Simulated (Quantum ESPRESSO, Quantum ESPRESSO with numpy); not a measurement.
# Ca2Pb: band edges, effective masses and transport, part 6 of 6

How do electrons and holes move in Ca2Pb? Find the band edges, their curvature and the transport coefficients against doping.

Quantum ESPRESSO 7.5; DFT PBEsol, scalar-relativistic, plane waves, PseudoDojo stringent norm-conserving pseudopotentials.

So far. Step 4 (Ground state): At this level the gap is 0.62 eV on the k-mesh of the self-consistent run, which can miss the band edges. Step 6 (Bands along a path): On this path the gap is indirect, 0.62 eV, with the valence top at L and the conduction bottom at X. The least direct gap is 0.68 eV. The relaxed cell has a = 7.528 Å (conventional setting).

### 9. Curvature at the band edges

The curvature is taken from levels at small steps around each extremum, in 13 directions and at two step lengths.

bands.in

```
&CONTROL
  verbosity = 'high'
  calculation = 'bands'
  prefix      = 'x'
  outdir      = './tmp'
  pseudo_dir  = './pseudo'
/
&SYSTEM
  nbnd = 30
  ibrav       = 0
  nat         = 3
  ntyp        = 2
  ecutwfc     = 88.0
  occupations = 'fixed'
/
&ELECTRONS
  diago_full_acc = .true.
  diago_thr_init = 1.0d-9
  conv_thr         = 1.0d-12
  mixing_beta      = 0.7
  electron_maxstep = 100
/
ATOMIC_SPECIES
 Ca     40.0780  Ca.upf
 Pb    207.2000  Pb.upf
CELL_PARAMETERS angstrom
     0.000000000    3.764193452    3.764193452
     3.764193452    0.000000000    3.764193452
     3.764193452    3.764193452    0.000000000
ATOMIC_POSITIONS crystal
 Ca     0.750000000   0.750000000   0.750000000
 Ca     0.250000000   0.250000000   0.250000000
 Pb     0.000000000   0.000000000   0.000000000
K_POINTS crystal
 212
   0.000000000 -0.500000000 -0.500000000 1
   0.000000000 -0.476036400 -0.476036400 1
   0.023963600 -0.500000000 -0.476036400 1
   0.023963600 -0.476036400 -0.500000000 1
   0.016944824 -0.483055176 -0.466110352 1
  -0.016944824 -0.483055176 -0.500000000 1
   0.016944824 -0.466110352 -0.483055176 1
  -0.016944824 -0.500000000 -0.483055176 1
      [... 204 more points cut here ...]
```

Started as:

```
$ OMP_NUM_THREADS=1 mpirun -n 4 pw.x -nk 4 -in bands.in > bands.out
```

Output:

```text
[banner, memory and clock lines left out]
Program PWSCF v.7.5

     Atomic positions and unit cell read from directory:
     ./tmp/x.save/

     Message from routine setup:
     using ibrav=0 with symmetry is DISCOURAGED, use correct ibrav instead

     G-vector sticks info

     bravais-lattice index     =            0
     lattice parameter (alat)  =      10.0597  a.u.
     unit-cell volume          =     719.8507 (a.u.)^3
     number of atoms/cell      =            3
     number of atomic types    =            2
     number of electrons       =        42.00
     number of Kohn-Sham states=           30
     kinetic-energy cutoff     =      88.0000  Ry
     charge density cutoff     =     352.0000  Ry
     Exchange-correlation= PBESOL
                           (   1   4  10   8   0   0   0)

     celldm(1)=  10.059718  celldm(2)=   0.000000  celldm(3)=   0.000000
     celldm(4)=   0.000000  celldm(5)=   0.000000  celldm(6)=   0.000000

     crystal axes: (cart. coord. in units of alat)
               a(1) = (   0.000000   0.707107   0.707107 )
               a(2) = (   0.707107   0.000000   0.707107 )
               a(3) = (   0.707107   0.707107   0.000000 )

     reciprocal axes: (cart. coord. in units 2 pi/alat)
               b(1) = ( -0.707107  0.707107  0.707107 )
               b(2) = (  0.707107 -0.707107  0.707107 )
               b(3) = (  0.707107  0.707107 -0.707107 )

     PseudoPot. # 1 for Ca read from file:
     ./pseudo/Ca.upf
     Pseudo is Norm-conserving + core correction, Zval = 10.0
     Using radial grid of 1746 points,  6 beta functions with:
                l(1) =   0
                l(2) =   0
                l(3) =   1
                l(4) =   1
                l(5) =   2
                l(6) =   2

     PseudoPot. # 2 for Pb read from file:
     ./pseudo/Pb.upf
     Pseudo is Norm-conserving + core correction, Zval = 22.0
     Using radial grid of 1678 points,  6 beta functions with:
                l(1) =   0
                l(2) =   0
                l(3) =   1
                l(4) =   1
                l(5) =   2
                l(6) =   2

     atomic species   valence    mass     pseudopotential
     Ca               10.00    40.07800     Ca( 1.00)
     Pb               22.00   207.20000     Pb( 1.00)

     48 Sym. Ops., with inversion, found

   Cartesian axes

     site n.     atom                  positions (alat units)
         1        Ca     tau(   1) = (   1.0606602   1.0606602   1.0606602  )
         2        Ca     tau(   2) = (   0.3535534   0.3535534   0.3535534  )
         3        Pb     tau(   3) = (   0.0000000   0.0000000   0.0000000  )

   Crystallographic axes

     site n.     atom                  positions (cryst. coord.)
         1        Ca     tau(   1) = (  0.7500000  0.7500000  0.7500000  )
         2        Ca     tau(   2) = (  0.2500000  0.2500000  0.2500000  )
         3        Pb     tau(   3) = (  0.0000000  0.0000000  0.0000000  )

     number of k points=   212
                       cart. coord. in units 2pi/alat
        k(    1) = (  -0.7071068   0.0000000   0.0000000), wk =   0.0094340
        k(    2) = (  -0.6732171  -0.0000000   0.0000000), wk =   0.0094340
        k(    3) = (  -0.7071068   0.0338896   0.0000000), wk =   0.0094340
        k(    4) = (  -0.7071068   0.0000000   0.0338896), wk =   0.0094340
        k(    5) = (  -0.6831432   0.0239636   0.0000000), wk =   0.0094340
        k(    6) = (  -0.6831432  -0.0239636   0.0000000), wk =   0.0094340
        [...]

                       cryst. coord.
        k(    1) = (   0.0000000  -0.5000000  -0.5000000), wk =   0.0094340
        k(    2) = (   0.0000000  -0.4760364  -0.4760364), wk =   0.0094340
        k(    3) = (   0.0239636  -0.5000000  -0.4760364), wk =   0.0094340
        k(    4) = (   0.0239636  -0.4760364  -0.5000000), wk =   0.0094340
        k(    5) = (   0.0169448  -0.4830552  -0.4661104), wk =   0.0094340
        k(    6) = (  -0.0169448  -0.4830552  -0.5000000), wk =   0.0094340
        [...]

     Dense  grid:    80251 G-vectors     FFT dimensions: (  64,  64,  64)

     Dynamical RAM for                 wfc:       4.59 MB

     Dynamical RAM for     wfc (w. buffer):       4.59 MB

     Dynamical RAM for           str. fact:       2.45 MB

     Dynamical RAM for           local pot:       0.00 MB

     Dynamical RAM for          nlocal pot:       8.27 MB

     Dynamical RAM for                qrad:       3.01 MB

     Dynamical RAM for          rho,v,vnew:       9.67 MB

     Dynamical RAM for           G-vectors:       5.20 MB

     Dynamical RAM for          h,s,v(r/c):       0.16 MB

     Dynamical RAM for          <psi|beta>:       0.02 MB

     Dynamical RAM for                 psi:       9.19 MB

     Dynamical RAM for                hpsi:       9.19 MB

     Dynamical RAM for      wfcinit/wfcrot:       9.21 MB

     The potential is recalculated from file :
     ./tmp/x.save/charge-density

     Starting wfcs are   23 randomized atomic wfcs +    7 random wfcs

     Band Structure Calculation
     Davidson diagonalization with overlap

     Computing kpt #:     1  of    53 on this pool

     Computing kpt #:     2  of    53 on this pool

     Computing kpt #:     3  of    53 on this pool

     Computing kpt #:     4  of    53 on this pool

     Computing kpt #:     5  of    53 on this pool

     Computing kpt #:     6  of    53 on this pool

     Computing kpt #:     7  of    53 on this pool

     Computing kpt #:     8  of    53 on this pool

     Computing kpt #:     9  of    53 on this pool

     Computing kpt #:    10  of    53 on this pool

     Computing kpt #:    11  of    53 on this pool

     Computing kpt #:    12  of    53 on this pool

     Computing kpt #:    13  of    53 on this pool

     Computing kpt #:    14  of    53 on this pool

     Computing kpt #:    15  of    53 on this pool

     Computing kpt #:    16  of    53 on this pool

[...]
Computing kpt #:    46  of    53 on this pool

     Computing kpt #:    47  of    53 on this pool

     Computing kpt #:    48  of    53 on this pool

     Computing kpt #:    49  of    53 on this pool

     Computing kpt #:    50  of    53 on this pool

     Computing kpt #:    51  of    53 on this pool

     Computing kpt #:    52  of    53 on this pool

     Computing kpt #:    53  of    53 on this pool

     ethr =  1.00E-09,  avg # of iterations = 42.4

     End of band structure calculation

          k =-0.7071 0.0000 0.0000 ( 10086 PWs)   bands (ev):

  -131.4237 -73.0388 -73.0388 -73.0388 -33.9881 -33.9803 -15.1485 -15.1284
   -15.1284 -15.0176 -15.0176 -15.0050  -8.4689  -8.4561  -8.4561  -8.4189
    -8.4151  -0.4145   4.7787   6.7517   6.7517   7.4303   8.3974   9.1165
    10.3190  10.3190  10.7210  10.7210  11.6054  12.1768

          k =-0.6732-0.0000 0.0000 ( 10066 PWs)   bands (ev):

  -131.4237 -73.0388 -73.0388 -73.0388 -33.9882 -33.9803 -15.1479 -15.1283
   -15.1283 -15.0177 -15.0177 -15.0056  -8.4688  -8.4561  -8.4561  -8.4189
    -8.4152  -0.4183   4.7829   6.7509   6.7509   7.4419   8.4073   9.1139
    10.3207  10.3207  10.7264  10.7264  11.6052  12.1453

          k =-0.7071 0.0339 0.0000 ( 10074 PWs)   bands (ev):

  -131.4237 -73.0388 -73.0388 -73.0388 -33.9881 -33.9804 -15.1484 -15.1285
   -15.1278 -15.0183 -15.0176 -15.0051  -8.4688  -8.4562  -8.4561  -8.4189
    -8.4152  -0.4145   4.7858   6.7271   6.7385   7.4492   8.4198   9.1197
    10.3118  10.3185  10.7151  10.7250  11.5990  12.1780

          k =-0.7071 0.0000 0.0339 ( 10074 PWs)   bands (ev):

  -131.4237 -73.0388 -73.0388 -73.0388 -33.9881 -33.9804 -15.1484 -15.1285
   -15.1278 -15.0183 -15.0176 -15.0051  -8.4688  -8.4562  -8.4561  -8.4189
    -8.4152  -0.4145   4.7858   6.7271   6.7385   7.4492   8.4198   9.1197
    10.3118  10.3185  10.7151  10.7250  11.5990  12.1780

     [... levels at further points cut ...]
          k =-0.1031-0.4364 0.3581 ( 10043 PWs)   bands (ev):

  -131.4237 -73.0388 -73.0388 -73.0388 -33.9863 -33.9822 -15.1281 -15.1008
   -15.0782 -15.0693 -15.0483 -15.0204  -8.4635  -8.4587  -8.4552  -8.4177
    -8.4170  -0.5149   5.0989   6.0124   6.7873   8.4099   9.2449   9.6280
     9.6836  10.1156  10.4651  10.7204  10.9551  11.6086

     XML data file, pseudopotentials, collected wavefunctions
```

The job ended after 2.6 min (4 MPI ranks of Arm Neoverse V2, shared host; peak memory 0.1 GiB).

This step gave:

```
gap                             : 0.6215 eV
least direct gap at the extrema : 0.6786 eV
```

Principal masses from central differences at 0.008 and 0.03 1/Å; none where several bands meet, where no mass tensor could be fitted or where the gap at the point is too small for a parabola; 0.04 and 0.08 1/Å away from Γ, extrapolated to zero step, since the plane-wave count jumps with k; further search points (duplicates, points on the flank of a listed extremum, points without a mass tensor) are left out. Band extrema:

```tsv
band	point	k1	k2	k3	valleys in the zone	degeneracy	E - E_VBM (eV)	direct gap there (eV)	m1 (m_e)	m2 (m_e)	m3 (m_e)	DOS mass of one valley (m_e)	conductivity mass (m_e)	non-parabolicity (1/eV)
conduction	X	0	-0.5	-0.5	3	1	0.6215	0.6786	0.317	0.317	0.524	0.375	0.365	-
conduction	Γ	0	0	0	1	1	1.01	1.238	0.124	0.124	0.124	0.124	0.124	-
valence	L	0	0	-0.5	4	2	0	2.239	-	-	-	-	-	-
```

Cartesian directions of the cell. Directional masses, by row:

```tsv
band	point	branch from the edge	offset from the edge (eV)	m along 100 (m_e)	m along 010 (m_e)	m along 001 (m_e)	m along 110 (m_e)	m along 101 (m_e)	m along 011 (m_e)	m along 111 (m_e)
conduction	X	1	0	0.527	0.315	0.315	0.394	0.394	0.319	0.366
conduction	Γ	1	0	0.124	0.124	0.124	0.124	0.124	0.124	0.124
valence	L	1	0	30.4	30.4	30.4	3.77	33.9	33.9	9.35
valence	L	2	0	0.343	0.343	0.343	0.676	0.243	0.243	0.274
```

The band alignment (eV, zero at the valence-band maximum):

```tsv
	energy (eV)
conduction X	0.62
conduction Γ	1.01
valence L	0.00
valence L	0.00
valence general	0.00
```

The refined gap is 0.622 eV, within a few meV of the value on the ground-state mesh. Spin–orbit coupling is left out, and with these heavy atoms it can move the edges and change the masses.

### 10. Boltzmann transport at constant relaxation time

Boltzmann transport with one relaxation time: doping only moves the chemical potential, and τ drops out of the Seebeck and Hall coefficients.

This step: DFT PBEsol, scalar-relativistic, plane waves, PseudoDojo stringent norm-conserving pseudopotentials (Quantum ESPRESSO with numpy post-processing).

This step gave:

```
hole density-of-states mass at 300 K     : 24.8 m_e, all valleys
electron density-of-states mass at 300 K : 0.854 m_e, all valleys; rough where light
gap used                                 : 0.6215 eV
```

Rigid bands, constant relaxation time; rows that the mesh does not resolve are left out; x, y and z agree. Transport, by row, the first 40 of 48 rows:

```tsv
T (K)	doping (cm^-3, + holes)	mu - E_VBM (eV)	S x (uV/K)	sigma/tau x (1/(Ω m s))	kappa_e/tau x (W/(m K s))	S² sigma/tau x (W/(m K² s))	R_H, B along z (cm³/C)	Lorenz number (1e-8 V²/K²)	conductivity mass (m_e)	minority/majority carriers	mean S with tau ~ 1/DOS (uV/K)
300	-1.00e21	0.9333	-35.7	4.05e19	2.90e14	5.16e10	-0.00592	2.39	0.695	6.50e-16	-9.9
300	-3.00e20	0.7819	-65.4	1.51e19	1.04e14	6.45e10	-0.0199	2.29	0.561	7.60e-13	-28.9
300	-1.00e20	0.6999	-114.5	5.70e18	3.62e13	7.48e10	-0.0608	2.12	0.494	5.40e-11	-68.3
300	-3.00e19	0.6443	-193	1.84e18	1.08e13	6.83e10	-0.205	1.97	0.461	1.50e-9	-140.4
300	-1.00e19	0.608	-278.5	6.28e17	3.58e12	4.87e10	-0.615	1.9	0.449	1.90e-8	-223.3
300	-3.00e18	0.574	-378.8	1.90e17	1.07e12	2.73e10	-2.05	1.87	0.444	2.30e-7	-322.5
300	-1.00e18	0.5448	-472.4	6.37e16	3.56e11	1.42e10	-6.15	1.86	0.443	2.20e-6	-415.9
300	-1.00e17	0.4849	-670.3	6.38e15	3.60e10	2.86e9	-61.5	1.88	0.442	2.20e-4	-613.7
300	1.00e17	0.2673	1054	1.05e15	6.55e9	1.17e9	36.5	2.07	2.68	2.20e-4	790.4
300	1.00e18	0.2078	858.6	1.05e16	4.02e10	7.75e9	3.71	1.27	2.68	2.20e-6	863.1
300	3.00e18	0.1794	764	3.15e16	1.20e11	1.84e10	1.24	1.27	2.68	2.50e-7	771.1
300	1.00e19	0.1482	660.2	1.05e17	3.99e11	4.58e10	0.371	1.27	2.68	2.20e-8	667.7
300	3.00e19	0.1197	565.5	3.15e17	1.20e12	1.01e11	0.124	1.27	2.68	2.50e-9	573.1
300	1.00e20	0.0883	461.7	1.05e18	4.00e12	2.24e11	0.0371	1.27	2.68	2.20e-10	469.3
300	3.00e20	0.0591	366.8	3.15e18	1.21e13	4.24e11	0.0123	1.28	2.68	2.30e-11	374.7
300	1.00e21	0.0248	262.3	1.05e19	4.13e13	7.23e11	0.00365	1.31	2.68	1.90e-12	271.3
600	-1.00e21	0.9211	-70.2	3.93e19	5.31e14	1.94e11	-0.0061	2.25	0.717	1.10e-7	-22.9
600	-3.00e20	0.7624	-123.6	1.42e19	1.80e14	2.17e11	-0.0202	2.11	0.594	7.80e-6	-66.5
600	-1.00e20	0.6673	-193.8	5.20e18	6.19e13	1.95e11	-0.0612	1.99	0.542	1.50e-4	-131.6
600	-3.00e19	0.5895	-285.9	1.63e18	1.95e13	1.33e11	-0.205	1.99	0.52	0.0022	-221.8
600	-1.00e19	0.5289	-370.8	5.63e17	8.83e12	7.74e10	-0.599	2.61	0.511	0.021	-310.6
600	-3.00e18	0.4736	-422.8	2.06e17	9.26e12	3.68e10	-1.6	7.5	-	0.17	-397.7
600	-1.00e18	0.4447	-392.9	1.26e17	1.28e13	1.94e10	-2.46	17	-	0.52	-443.3
600	-1.00e17	0.4294	-336.8	1.00e17	1.55e13	1.14e10	-2.86	25.8	-	0.94	-466.3
600	1.00e17	0.426	-318.6	9.57e16	1.61e13	9.72e9	-2.93	28.1	-	0.94	-471.3
600	1.00e18	0.4108	-210.9	8.06e16	1.88e13	3.59e9	-3.03	38.9	-	0.52	-492.2
600	3.00e18	0.3822	95.4	7.03e16	2.13e13	6.40e8	-2.11	50.5	-	0.17	-520.9
600	1.00e19	0.3286	543.6	1.13e17	1.37e13	3.33e10	-0.0193	20.2	2.55	0.022	-442.4
600	3.00e19	0.2727	583.9	3.00e17	6.76e12	1.02e11	0.114	3.76	2.83	0.0025	79.6
600	1.00e20	0.2103	498	9.84e17	7.68e12	2.44e11	0.0396	1.3	2.86	2.30e-4	459
600	3.00e20	0.1525	404.7	2.94e18	1.91e13	4.82e11	0.0134	1.08	2.87	2.50e-5	435.9
600	1.00e21	0.087	300.1	9.77e18	6.33e13	8.80e11	0.00404	1.08	2.89	2.10e-6	341.1
900	-1.00e21	0.9001	-101.4	3.74e19	6.97e14	3.84e11	-0.00638	2.07	0.754	7.50e-5	-40
900	-3.00e20	0.7293	-169.7	1.32e19	2.41e14	3.80e11	-0.0207	2.03	0.641	0.0023	-102.2
900	-1.00e20	0.6178	-242.1	4.86e18	1.10e14	2.85e11	-0.06	2.52	0.597	0.028	-177
900	-3.00e19	0.5318	-283.3	1.94e18	1.09e14	1.56e11	-0.148	6.22	-	0.22	-253.2
900	-1.00e19	0.4932	-260	1.31e18	1.38e14	8.84e10	-0.205	11.8	-	0.59	-289.2
900	-3.00e18	0.4785	-234.9	1.14e18	1.53e14	6.30e10	-0.224	14.9	-	0.85	-302.5
900	-1.00e18	0.4743	-225.5	1.10e18	1.58e14	5.59e10	-0.228	15.9	-	0.95	-306.3
900	-1.00e17	0.4724	-220.9	1.08e18	1.60e14	5.28e10	-0.23	16.4	-	0.99	-307.9
```

Mean of the diagonal. The Seebeck coefficient by p-type doping:

```tsv
p-type doping (cm^-3)	300 K (μV/K)	600 K (μV/K)	900 K (μV/K)
1.0e17	1054	-319	-220
1.0e18	859	-211	-215
3.0e18	764	95.4	-204
1.0e19	660	544	-155
3.0e19	566	584	19.6
1.0e20	462	498	357
3.0e20	367	405	402
1.0e21	262	300	317
```

The density of states by energy, zero at the valence-band maximum; read off at these points:

energy (eV), density of states (states/eV/cell) and a bar:
```
    -1.50        1.9 ####
    -1.40        0.9 ##
    -1.30        0.4 #
    -1.20        1.2 ###
    -1.10        1.2 ###
    -1.00        1.3 ###
    -0.90        1.5 ###
    -0.80        1.6 ####
    -0.70        1.6 ####
    -0.60        1.6 ####
    -0.50        1.7 ####
    -0.40        2.0 #####
    -0.30        3.1 #######
    -0.20        8.1 ###################
    -0.10       12.5 #############################
    -0.06       13.0 ##############################
     0.00        6.7 ################
     0.10        0.0 
     0.20        0.0 
     0.30        0.0 
     0.40        0.0 
     0.50        0.0 
     0.60        0.0 
     0.70        0.2 
     0.80        0.4 #
     0.90        0.5 #
     1.00        0.8 ##
     1.10        1.1 ###
     1.20        1.6 ####
     1.30        2.4 #####
     1.40        1.9 ####
     1.50        1.8 ####
     1.60        1.7 ####
     1.70        1.9 ####
     1.80        2.3 #####
     1.90        3.4 ########
     1.92        4.0 #########
     2.00        3.3 ########
     2.10        3.4 ########
```

The hot, lightly doped rows show conduction by both carriers. Its onset is set by the gap, which a semilocal level does not get right.

Settings: bands on 14×14×14 points, 692 star functions (5 a point), sums on 90×90×90; no shift of the gap.

The thermal density-of-states mass of electrons, 0.85 mₑ, agrees with 0.78 mₑ from the curvature and the valley count.

### 11. Summary of results

```yaml
gap: 0.622 eV, indirect
valence_band_maximum: L
conduction_band_minimum: X
electron_masses_m: 0.317, 0.317, 0.524
electron_valleys: 3
hole_valleys: 4
hole_masses_along_100_from_the_top_branch_down_m: 30.4, 0.343
hole_masses_along_111_from_the_top_branch_down_m: 9.35, 0.274
seebeck_coefficient_at_300_k_n_type_1e19_cm_minus3_x_y_z: -278, -278, -278 µV/K
seebeck_coefficient_at_300_k_p_type_1e19_cm_minus3_x_y_z: 660, 660, 660 µV/K
```

**Reading.** Ca2Pb has an indirect gap of 0.62 eV at this level, from L to X, with conductivity masses of 0.36 mₑ (from the curvature) for electrons and 2.7 mₑ (thermal average) for holes. The conduction valley is anisotropic: its heaviest mass is 1.7 times its lightest. The valence top is 2-fold degenerate, so holes have several branches whose masses depend on direction. At 1e20 cm⁻³ and 300 K the power factor over τ is larger for holes, by a factor of 3.0; equal relaxation times are assumed, which favours heavy bands. At low doping and high temperature, carriers excited across this gap cut the Seebeck coefficient and raise the Lorenz number. Between 1e17 and 1e18 cm⁻³ the Seebeck coefficient of holes falls by 195 µV/K, the (k/e) ln 10 = 198 µV/K a decade of a non-degenerate gas. At 300 K and 1e18 cm⁻³ the holes give a Lorenz number of 1.27e-8 V²/K², against 1.86e-8 for one parabolic band: bands that are flat along one direction or narrow against kT pull it down (1.49e-8 in two dimensions). Semilocal functionals usually give gaps that are too small, and light masses that are too light along with them. Spin–orbit coupling is left out, which can shift and split bands of the heavier elements.

[Launcher and loader lines and one remark on files are left out of these logs.]

[Logs are printed without paths, hosts, clocks, repeated set-up lines and the standing remarks that a program may print on its own settings, such as how far it seeks lower states.]

[Hosts, paths, dates, database ids (printed as entryN), source tags and the programs' standing remarks are cut or masked in the printed files.]
